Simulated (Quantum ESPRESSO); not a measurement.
# CaF2 (Fluorite): potentials for phonons

Wanted: the same phonon run on CaF2 (Fluorite) at several levels.

Method: DFT LDA, scalar-relativistic, plane waves, PseudoDojo norm-conserving pseudopotentials, in Quantum ESPRESSO 7.5.

The experiments to compare with:

“Microwave characterisation of CaF2 at cryogenic temperatures using a dielectric resonator technique” (2012, arxiv:1209.0110) reports for CaF2, fluorite, by TE011 dielectric resonator (Bridgman-grown crystal machined into a cylinder, 81 K): static dielectric constant (real relative permittivity at 29.25 GHz, 81 K) 6.505 ± 0.026 [Microwave value at 29.25 GHz; uncertainty dominated by sample dimensions].

This is a report of a sequence of runs, with most program output left out.

### 1. Set-up

The structure is cubic, space group Fm-3m (No. 225). Conventional cell: a = 5.462 Å, b = 5.462 Å, c = 5.462 Å, α = 90.00°, β = 90.00°, γ = 90.00°. Ca has 8 F at 2.37 Å nearest. Nearest to F lie 4 Ca at 2.37 Å. Farther neighbours and most contacts between anions are not listed.

### 2. A first look

Before anything dear is run, a loose run with smearing shows whether this is a metal and how far the cell is from rest.

probe.in

```
 &control
    calculation='scf',
    prefix='x',
    outdir='./tmp',
    pseudo_dir='./pseudo',
    tprnfor=.true.,
    tstress=.true.,
    verbosity='high',
 /
 &system
    ibrav=0,
    nat=3,
    ntyp=2,
    ecutwfc=84.0,
    occupations='smearing',
    smearing='gaussian',
    degauss=0.01,
 /
 &electrons
    conv_thr=1.0d-07,
    mixing_beta=0.7,
    electron_maxstep=100,
 /
ATOMIC_SPECIES
 Ca     40.0780  Ca.upf
 F      18.9984  F.upf
CELL_PARAMETERS angstrom
     0.000000000    2.731000000    2.731000000
     2.731000000    0.000000000    2.731000000
     2.731000000    2.731000000    0.000000000
ATOMIC_POSITIONS crystal
 Ca     0.000000000   0.000000000   0.000000000
 F      0.250000000   0.250000000   0.250000000
 F      0.750000000   0.750000000   0.750000000
K_POINTS automatic
 6 6 6 0 0 0
```

Command:

```console
$ OMP_NUM_THREADS=1 mpirun -n 4 pw.x -nk 4 -in probe.in > probe.out
```

It took 3.2 s on 4 MPI ranks of Intel Xeon 6975P-C (Granite Rapids), shared host.

This step gave:

```
volume per atom   : 13.58 Å³
pressure          : -6.752 GPa
gap on the k-mesh : 6.947 eV
```

A gap of 6.9 eV opens on this mesh, so the crystal is taken as an insulator; the start stands at -6.8 GPa.

### 3. Relaxing the cell and atoms

The relaxation runs at a cutoff a fifth above that of the response, since stress converges more slowly with the basis than frequencies do. Forces and stress are brought to rest with tight thresholds.

relax.in

```
 &control
    calculation='vc-relax',
    prefix='x',
    outdir='./tmp',
    pseudo_dir='./pseudo',
    tprnfor=.true.,
    tstress=.true.,
    forc_conv_thr=2.0d-05,
    etot_conv_thr=1.0d-07,
    nstep=40,
 /
 &system
    ibrav=0,
    nat=3,
    ntyp=2,
    ecutwfc=101,
    occupations='fixed',
    nbnd=14,
 /
 &electrons
    conv_thr=1.0d-11,
    mixing_beta=0.7,
    electron_maxstep=100,
 /
 &ions
 /
 &cell
    press_conv_thr=0.2,
 /
ATOMIC_SPECIES
 Ca     40.0780  Ca.upf
 F      18.9984  F.upf
CELL_PARAMETERS angstrom
     0.000000000    2.731000000    2.731000000
     2.731000000    0.000000000    2.731000000
     2.731000000    2.731000000    0.000000000
ATOMIC_POSITIONS crystal
 Ca     0.000000000   0.000000000   0.000000000
 F      0.250000000   0.250000000   0.250000000
 F      0.750000000   0.750000000   0.750000000
K_POINTS automatic
 6 6 6 0 0 0
```

Command:

```console
$ OMP_NUM_THREADS=1 mpirun -n 4 pw.x -nk 4 -in relax.in > relax.out
```

Elapsed: 18 s, on 4 MPI ranks.

Step by step:

| step | energy less that of the first step (eV) | largest force (eV/Å) | pressure (GPa) | volume (Å³) |
| --- | --- | --- | --- | --- |
| 1 | 0.0000 | 0.0000 | -6.70 | 40.74 |
| 2 | -0.0467 | 0.0000 | -4.09 | 39.36 |
| 3 | -0.0689 | 0.0000 | 0.72 | 37.39 |
| 4 | -0.0695 | 0.0000 | -0.06 | 37.67 |
| 5 | -0.0695 | 0.0000 | 0.00 | 37.65 |
| 6 | -0.0695 | 0.0000 | 0.00 | 37.65 |
| 7 | -0.0693 | 0.0000 | -0.01 | 37.65 |

| conventional cell, symmetrised | before | after | change |
| --- | --- | --- | --- |
| a (Å) | 5.462 | 5.320 | -2.6 % |
| b (Å) | 5.462 | 5.320 | -2.6 % |
| c (Å) | 5.462 | 5.320 | -2.6 % |
| volume (Å³/atom) | 13.58 | 12.55 | -7.6 % |

Final coordinates:

```
Ca F
1.0
     0.00000    2.66021    2.66021
     2.66021    0.00000    2.66021
     2.66021    2.66021    0.00000
Ca F
1 2
Direct
  0.00000 0.00000 0.00000
  0.25000 0.25000 0.25000
  0.75000 0.75000 0.75000
```

The last row of the table of steps is pw.x's closing run on a basis chosen anew for the final cell, so its energy can jump.

Read from the output:

```
volume per atom   : 12.55 Å³
pressure          : -0.008 GPa
gap on the k-mesh : 7.427 eV
```

The volume changes by -7.6 % from the cell with which this run began.

### 4. Self-consistent run for the response

Perturbation theory inherits every error of the wavefunctions, so the threshold is set near the limit of the arithmetic. With a gap, occupations are fixed, which also allows the response to an electric field.

scf.in

```
 &control
    calculation='scf',
    prefix='x',
    outdir='./tmp',
    pseudo_dir='./pseudo',
    tprnfor=.true.,
    tstress=.true.,
 /
 &system
    ibrav=0,
    nat=3,
    ntyp=2,
    ecutwfc=84.0,
    occupations='fixed',
    nbnd=14,
 /
 &electrons
    conv_thr=1.0d-12,
    mixing_beta=0.7,
    electron_maxstep=100,
 /
ATOMIC_SPECIES
 Ca     40.0780  Ca.upf
 F      18.9984  F.upf
CELL_PARAMETERS angstrom
     0.000000000    2.660210957    2.660210957
     2.660210957    0.000000000    2.660210957
     2.660210957    2.660210957    0.000000000
ATOMIC_POSITIONS crystal
 Ca     0.000000000   0.000000000   0.000000000
 F      0.250000000   0.250000000   0.250000000
 F      0.750000000   0.750000000   0.750000000
K_POINTS automatic
 6 6 6 0 0 0
```

Command:

```console
$ OMP_NUM_THREADS=1 mpirun -n 4 pw.x -nk 4 -in scf.in > scf.out
```

Run time: 5.4 s. Hardware: 4 MPI ranks.

Numbers from this step:

```yaml
pressure: -0.01100 GPa
```

The cell stands at -0.011 GPa, close enough for phonons.

### 5. Zone-centre response

At q = 0 one unit cell holds all displacements; symmetry groups them into irreducible representations that are solved one by one. The response to a field gives ε∞ and the Born charges, which polar modes need.

ph.in

```
phonons
 &inputph
    prefix='x',
    outdir='./tmp',
    fildyn='g.dyn',
    tr2_ph=1.0d-18,
    epsil=.true.,
 /
0.000000000000 0.000000000000 0.000000000000
```

Command:

```console
$ OMP_NUM_THREADS=1 mpirun -n 4 ph.x -nk 4 -in ph.in > ph.out
```

Elapsed: 69 s, on 4 MPI ranks; 4.6 min of CPU time.

Read from the output:

```
miss of the charge sum rule                                       : 8.70e-4 e
largest acoustic frequency at the zone centre before the sum rule : -2.61 cm⁻¹
highest optical zone-centre mode (no LO-TO term)                  : 339.6 cm⁻¹
lowest optical zone-centre mode                                   : 278.8 cm⁻¹
mean high-frequency dielectric constant                           : 2.364
largest Born charge in size (third of the trace)                  : 2.382 e
```

Born charge (rows field, columns displacement), before the sum rule (e), principal values of the symmetric part by kind of site:

| atom | atoms with these values | low | middle | high | mean |
| --- | --- | --- | --- | --- | --- |
| Ca1 | 1 | 2.38 | 2.38 | 2.38 | 2.38 |
| F2 | 2 | -1.19 | -1.19 | -1.19 | -1.19 |

In full for Ca1:

```
2.38 0.00 0.00
0.00 2.38 0.00
0.00 0.00 2.38
```

High-frequency dielectric tensor:

```
2.36 0.00 0.00
0.00 2.36 0.00
0.00 0.00 2.36
```

The acoustic modes at Γ come out as far as 2.6 cm⁻¹ from zero, where they should vanish, a small numerical error; the Born charges miss their sum rule by 8.7e-4 e, which is good.

### 6. Modes with the sum rule

A rigid shift of the crystal must cost nothing, but grids and finite bases break this; the acoustic sum rule is imposed before the matrix is diagonalised again. With Born charges the intensities follow, and the static dielectric tensor.

dynmat.in

```
 &input
    fildyn='g.dyn',
    asr='simple',
    fileig='dynmat.eig',
    lperm=.true.,
 /
```

Command:

```console
$ dynmat.x -in dynmat.in > dynmat.out
```

It took 0.67 s on 1 thread.

Read from the output:

```
mean static dielectric constant : 7.253
```

Unit eigenvectors of the mass-weighted matrix after the sum rule; no LO-TO term. The modes at Γ (shares of kinetic energy by element, %):

| mode | frequency (cm⁻¹) | symmetry | Ca % | F % |
| --- | --- | --- | --- | --- |
| 1 | 0.0 | acoustic | 51 | 49 |
| 2 | 0.0 | acoustic | 51 | 49 |
| 3 | 0.0 | acoustic | 51 | 49 |
| 4 | 278.8 | T1u | 49 | 51 |
| 5 | 278.8 | T1u | 49 | 51 |
| 6 | 278.8 | T1u | 49 | 51 |
| 7 | 339.6 | T2g | 0 | 100 |
| 8 | 339.6 | T2g | 0 | 100 |
| 9 | 339.6 | T2g | 0 | 100 |

Displacements in mode 4 (278.8 cm⁻¹), the largest set to 1:
```
Ca1  0.95 -0.10 -0.05
F2  -1.00  0.11  0.05
F3  -1.00  0.11  0.05
```

Displacements in mode 7 (339.6 cm⁻¹), the largest set to 1:
```
Ca1  0.00  0.00  0.00
F2   1.00  0.12 -0.70
F3  -1.00 -0.12  0.70
```

Degenerate modes summed, no LO-TO term. Infrared lines, with heights relative to the strongest:

| position (cm⁻¹) | lines merged | label | IR intensity, relative |
| --- | --- | --- | --- |
| 279 | 3 | T1u | 100 |
| 340 | 3 | T2g | 0.0 |

Static dielectric tensor (ions relaxed, fixed cell):

```
7.25 0.00 0.00
0.00 7.25 0.00
0.00 0.00 7.25
```

The rule moves no optical mode by more than 0.1 cm⁻¹.

### 7. The LO-TO splitting (1 0 0)

A longitudinal polar mode sets up a macroscopic field that stiffens it; the term hangs on the direction from which q goes to zero.

dynmat.in

```
 &input
    fildyn='g.dyn',
    asr='simple',
    fileig='dynmat.eig',
    q(1)=1.0,
    q(2)=0.0,
    q(3)=0.0,
 /
```

Command:

```console
$ dynmat.x -in dynmat.in > dynmat.out
```

Run time: 0.63 s. Hardware: 1 thread.

This step gave:

* highest mode moved by the LO-TO term: 488.4 cm⁻¹

Zone-centre frequencies as printed; negative means imaginary. Modes:

| mode | frequency (cm⁻¹) |
| --- | --- |
| 1 | 0 |
| 2 | 0 |
| 3 | 0 |
| 4 | 278.8 |
| 5 | 278.8 |
| 6 | 339.6 |
| 7 | 339.6 |
| 8 | 339.6 |
| 9 | 488.4 |

The field moves one mode, from 279 to 488 cm⁻¹; the others stay.

### 8. Relaxation, LDA, GBRV ultrasoft

Each level has its own equilibrium cell, and frequencies belong to that cell.

The potential files change with the level, under the same file names as before.

This step: DFT LDA, scalar-relativistic, plane waves, GBRV ultrasoft pseudopotentials (Quantum ESPRESSO 7.5).

relax.in: that of step 3 with these lines changed.

```diff
@@ -15,3 +15,4 @@
     ntyp=2,
-    ecutwfc=101,
+    ecutwfc=54,
+    ecutrho=324.0,
     occupations='fixed',
@@ -33,5 +34,5 @@
 CELL_PARAMETERS angstrom
-     0.000000000    2.731000000    2.731000000
-     2.731000000    0.000000000    2.731000000
-     2.731000000    2.731000000    0.000000000
+     0.000000000    2.660210957    2.660210957
+     2.660210957    0.000000000    2.660210957
+     2.660210957    2.660210957    0.000000000
 ATOMIC_POSITIONS crystal
```

Command:

```console
$ OMP_NUM_THREADS=1 mpirun -n 4 pw.x -nk 4 -in relax.in > relax.out
```

It took 7 s on 4 MPI ranks.

Relaxation path:

| step | energy less that of the first step (eV) | largest force (eV/Å) | pressure (GPa) | volume (Å³) |
| --- | --- | --- | --- | --- |
| 1 | 0.0000 | 0.0000 | 0.32 | 37.65 |
| 2 | -0.0001 | 0.0000 | 0.15 | 37.71 |
| 3 | -0.0002 | 0.0000 | 0.00 | 37.77 |
| 4 | -0.0002 | 0.0000 | 0.00 | 37.77 |
| 5 | -0.0002 | 0.0000 | 0.00 | 37.77 |

| conventional cell, symmetrised | before | after | change |
| --- | --- | --- | --- |
| a (Å) | 5.320 | 5.326 | +0.1 % |
| b (Å) | 5.320 | 5.326 | +0.1 % |
| c (Å) | 5.320 | 5.326 | +0.1 % |
| volume (Å³/atom) | 12.55 | 12.59 | +0.3 % |

Final coordinates:

```xyz
3
Lattice="0.0000 2.6630 2.6630 2.6630 0.0000 2.6630 2.6630 2.6630 0.0000" Properties=species:S:1:pos:R:3 pbc="T T T"
Ca    0.0000    0.0000    0.0000
F     1.3315    1.3315    1.3315
F     3.9945    3.9945    3.9945
```

Read from the output:

- volume per atom: 12.59 Å³
- pressure: 0.001 GPa
- gap on the k-mesh: 7.356 eV

The volume changes by +0.3 % from the cell with which this run began.

### 9. Self-consistent run for the response, LDA, GBRV ultrasoft

scf.in: that of step 4 with these lines changed.

```diff
@@ -12,3 +12,4 @@
     ntyp=2,
-    ecutwfc=84.0,
+    ecutwfc=45.0,
+    ecutrho=270.0,
     occupations='fixed',
@@ -25,5 +26,5 @@
 CELL_PARAMETERS angstrom
-     0.000000000    2.660210957    2.660210957
-     2.660210957    0.000000000    2.660210957
-     2.660210957    2.660210957    0.000000000
+     0.000000000    2.663000697    2.663000697
+     2.663000697    0.000000000    2.663000697
+     2.663000697    2.663000697    0.000000000
 ATOMIC_POSITIONS crystal
```

Command:

```console
$ OMP_NUM_THREADS=1 mpirun -n 4 pw.x -nk 4 -in scf.in > scf.out
```

Wall time 2.6 s (4 MPI ranks); 9.3 s of CPU time.

Read from the output:

| Item | Value |
| --- | --- |
| pressure | -0.005 GPa |

### 10. Linear response at Γ, LDA, GBRV ultrasoft

It starts from a fresh copy of the ground state of step 9.

ph.in is that of step 5.

Command:

```console
$ OMP_NUM_THREADS=1 mpirun -n 4 ph.x -nk 4 -in ph.in > ph.out
```

Wall time 24 s (4 MPI ranks).

This step gave:

| Quantity | Value |
| --- | --- |
| miss of the charge sum rule | 0.002760 e |
| largest acoustic frequency at the zone centre before the sum rule | -10.87 cm⁻¹ |
| highest optical zone-centre mode (no LO-TO term) | 338.9 cm⁻¹ |
| lowest optical zone-centre mode | 278.5 cm⁻¹ |
| mean high-frequency dielectric constant | 2.362 |
| largest Born charge in size (third of the trace) | 2.378 e |

Born charge (rows field, columns displacement), before the sum rule (e), principal values of the symmetric part by kind of site:

| atom | atoms with these values | low | middle | high | mean |
| --- | --- | --- | --- | --- | --- |
| Ca1 | 1 | 2.38 | 2.38 | 2.38 | 2.38 |
| F2 | 2 | -1.19 | -1.19 | -1.19 | -1.19 |

In full for Ca1:

```
2.38 0.00 0.00
0.00 2.38 0.00
0.00 0.00 2.38
```

The acoustic modes at Γ come out as far as 10.9 cm⁻¹ from zero, where they should vanish, a sizeable error of basis and grid; the Born charges miss their sum rule by 0.0028 e, which is good.

### 11. Modes with the sum rule, LDA, GBRV ultrasoft

dynmat.in

```
 &input
    fildyn='g.dyn',
    asr='simple',
    fileig='dynmat.eig',
    lperm=.true.,
 /
```

Command:

```console
$ dynmat.x -in dynmat.in > dynmat.out
```

It took 0.62 s on 1 thread.

Read from the output:

| Property | Result |
| --- | --- |
| highest optical zone-centre mode (no LO-TO term) | 339.1 cm⁻¹ |
| lowest optical zone-centre mode | 278.7 cm⁻¹ |
| mean static dielectric constant | 7.220 |

Unit eigenvectors of the mass-weighted matrix after the sum rule; no LO-TO term. The modes at Γ (shares of kinetic energy by element, %):

| mode | frequency (cm⁻¹) | symmetry | Ca % | F % |
| --- | --- | --- | --- | --- |
| 1 | 0.0 | acoustic | 51 | 49 |
| 2 | 0.0 | acoustic | 51 | 49 |
| 3 | 0.0 | acoustic | 51 | 49 |
| 4 | 278.7 | T1u | 49 | 51 |
| 5 | 278.7 | T1u | 49 | 51 |
| 6 | 278.7 | T1u | 49 | 51 |
| 7 | 339.1 | T2g | 0 | 100 |
| 8 | 339.1 | T2g | 0 | 100 |
| 9 | 339.1 | T2g | 0 | 100 |

With LDA and GBRV ultrasoft the highest optical mode lies at 339 cm⁻¹, -0.1 % from the first level, in a cell 0.3 % larger.

### 12. The LO-TO splitting (0 0 1)

dynmat.in

```
 &input
    fildyn='g.dyn',
    asr='simple',
    fileig='dynmat.eig',
    q(1)=0.0,
    q(2)=0.0,
    q(3)=1.0,
 /
```

Command:

```console
$ dynmat.x -in dynmat.in > dynmat.out
```

Wall time 0.63 s (1 thread).

Read from the output:

```
highest mode moved by the LO-TO term : 487.3 cm⁻¹
```

Zone-centre frequencies as printed; negative means imaginary. Modes:

| mode | frequency (cm⁻¹) |
| --- | --- |
| 1 | 0 |
| 2 | 0 |
| 3 | 0 |
| 4 | 278.7 |
| 5 | 278.7 |
| 6 | 339.1 |
| 7 | 339.1 |
| 8 | 339.1 |
| 9 | 487.3 |

The field moves one mode, from 279 to 487 cm⁻¹; the others stay.

### 13. All levels side by side

Simple sum rule. Levels:

| functional | potentials | ecutwfc (Ry) | k mesh | volume (Å³/atom) | pressure (GPa) | gap (eV) | optical mode 1 (cm⁻¹) | optical mode 2 (cm⁻¹) | optical mode 3 (cm⁻¹) | optical mode 4 (cm⁻¹) | optical mode 5 (cm⁻¹) | optical mode 6 (cm⁻¹) | mean ε∞ | CPU time (s) |
| --- | --- | --- | --- | --- | --- | --- | --- | --- | --- | --- | --- | --- | --- | --- |
| LDA | PseudoDojo norm-conserving | 84 | 6x6x6 | 12.55 | -0.01 | 7.427 | 278.8 | 278.8 | 278.8 | 339.6 | 339.6 | 339.6 | 2.364 | 290.4 |
| LDA | GBRV ultrasoft | 45 | 6x6x6 | 12.59 | -0.01 | 7.356 | 278.7 | 278.7 | 278.7 | 339.1 | 339.1 | 339.1 | 2.362 | 104.5 |

### 14. Outcome

| Property | Result |
| --- | --- |
| space group after relaxation | Fm-3m |
| volume per atom | 12.6 Å³ |
| gap on the k-mesh | 7.43 eV |
| highest optical zone-centre mode (no LO-TO term) | 339.6 cm⁻¹ |
| lowest optical zone-centre mode | 278.8 cm⁻¹ |
| highest mode moved by the LO-TO term | 488.4 cm⁻¹ |
| mean high-frequency dielectric constant | 2.36 |
| largest Born charge in size (third of the trace) | 2.38 e |
| mean static dielectric constant | 7.25 |
| imaginary optical modes at the zone centre, first level (no q mesh in this session) | none |
| highest listed optical mode, LDA with PseudoDojo NC | 339.6 cm⁻¹ |
| highest listed optical mode, LDA with GBRV ultrasoft | 339.1 cm⁻¹ |

In words: Counted from their means, the levels span 0.3 % in volume and 0.1 % in the highest listed mode, with one functional throughout. Left out of this account: PBE with PseudoDojo NC, since it is gradient-corrected and no frozen-mode check or second program bears its response out. What is said of the levels holds for those shown. At the LDA level the optical modes of CaF2 (Fluorite) at the zone centre (no LO-TO term) run from 279 to 340 cm⁻¹. Along the directions run, the highest mode that the macroscopic field moves lies at 488 cm⁻¹. Lattice motion raises the mean dielectric constant from 2.364 to 7.253. The Born charge of Ca is 2.382 e against a formal charge of +2, somewhat above it. Of the 6 optical modes, 3 are infrared active alone and 3 are Raman active alone; inversion symmetry keeps the two sets apart. These are harmonic frequencies at zero temperature: anharmonic shifts and linewidths and thermal expansion are left out. The LDA runs differ in the fit of the correlation energy, Perdew-Zunger in some and Perdew-Wang in others.

Calculation against experiment:

```
                                       quantity  measured  LDA PseudoDojo norm-conserving, Quantum ESPRESSO  LDA GBRV ultrasoft, Quantum ESPRESSO
static dielectric constant (mean of the tensor)     6.505                                    7.25 (+11.5 %)                        7.22 (+11.0 %)
```

Measured values from arxiv:1209.0110 (2012).

How well it matches: The static dielectric constant is off by +11.5 % at LDA PseudoDojo norm-conserving, Quantum ESPRESSO: fair agreement. The grades are ours: good and fair within 10 and 25 % for the static dielectric constant. For static dielectric constant the calculation has a static lattice, without zero-point motion or thermal expansion (measured at up to 81 K).

[Host names and launcher messages were left out of these logs when they were recorded.]

[Logs are printed without paths, hosts, clocks, repeated set-up lines and the standing remarks that a program may print on its own settings, such as how far it seeks lower states.]

[Hosts, paths, dates, database ids (printed as entryN), source tags and the programs' standing remarks are cut or masked in the printed files.]
